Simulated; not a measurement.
## Be (P6_3/mmc, 2 atoms in the cell): pressure against volume, fitted and tested on a withheld row

System: Be (P6_3/mmc, 2 atoms in the cell), 2 Be in the cell. From the study “Be (P6_3/mmc, 2 atoms in the cell): zone-centre modes under pressure”.

Method: DFT LDA, scalar-relativistic, plane waves, PAW; PAW set soft_1. Settings shared by all rows: cutoff 420 eV. The PAW files were made for PBE; the program adapts parts of them to the functional of the run, but their partial waves stay those of PBE, an approximation that was not tested in this session. Only the zone centre was solved, so an instability at another wavevector cannot show here.

Each row is one cell with its response, relaxed at fixed volume as far as symmetry leaves anything free; energies are extrapolated to zero smearing, and E0 is that at rest; shape and atoms are relaxed in each cell where symmetry leaves them free; all runs use 24×24×12 k points and Methfessel-Paxton smearing of 0.2 eV.

The table, with one value held back:

```tsv
volume (Å³/atom)	pressure (GPa)
6.7918	?
6.9427	12.55
7.0936	8.99
7.2446	5.73
7.3955	2.74
7.471	1.35
7.5464	0.01
7.6974	-2.50
7.8483	-4.81
7.9992	-6.92
```

Q: Fit the rows given and predict the pressure at volume = 6.7918 Å³/atom.

**Law.** The bulk modulus is B = −dP/d ln V, and it changes with volume, so the pressure is fitted as a parabola in u = ln(V/7.471). In symbols, P = c0 + c1 u + c2 u², with pressure in GPa.

**Fit.** Least squares on 9 rows gives c0 = 1.3451, c1 = -136.105 and c2 = 224.386.

```tsv
volume (Å³/atom)	u	computed	fit	computed − fit
6.9427	-0.073338	12.55	12.534	0.016
7.0936	-0.051836	8.99	9.003	-0.013
7.2446	-0.030772	5.73	5.746	-0.016
7.3955	-0.010157	2.74	2.751	-0.011
7.471	0	1.35	1.345	0.005
7.5464	0.010042	0.01	0.001	0.009
7.6974	0.029854	-2.50	-2.518	0.018
7.8483	0.049268	-4.81	-4.816	0.006
7.9992	0.068313	-6.92	-6.905	-0.015
```

At V = 7.471, where u = 0, the slope gives B = −dP/d ln V = 136 GPa. The fit crosses zero pressure at u = 0.01, V = 7.546 Å³/atom.

**Prediction.** At volume = 6.7918 Å³/atom, u = -0.095313, so the law predicts 16.356 GPa. The computed value is 16.44 GPa, 0.084 above the prediction (0.5 % of it). The row lies beyond the fitted rows, so this is an extrapolation. The miss is 6.5 times the rms residual of the fit, 0.013.

Measured cost of this study's runs, whether or not they are used above (LDA, Be, 2 atoms, cutoff 420 eV), all on 4 threads of Arm Neoverse V2, shared host:

| run | k-mesh | runs | wall time |
| --- | --- | --- | --- |
| cell relaxation | 9×9×6 | 1 | 0.68 s |
| cell relaxation | 21×21×12 | 1 | 2.5 s |
| cell relaxation | 24×24×12 | 10 | 2.6 to 2.8 s each |
| DFPT phonons | 24×24×12 | 10 | 4.5 to 5.1 s each |

[Logs are printed without paths, hosts, clocks, repeated set-up lines and the standing remarks that a program may print on its own settings, such as how far it seeks lower states.]

[Hosts, paths, dates, database ids (printed as entryN), source tags and the programs' standing remarks are cut or masked in the printed files.]
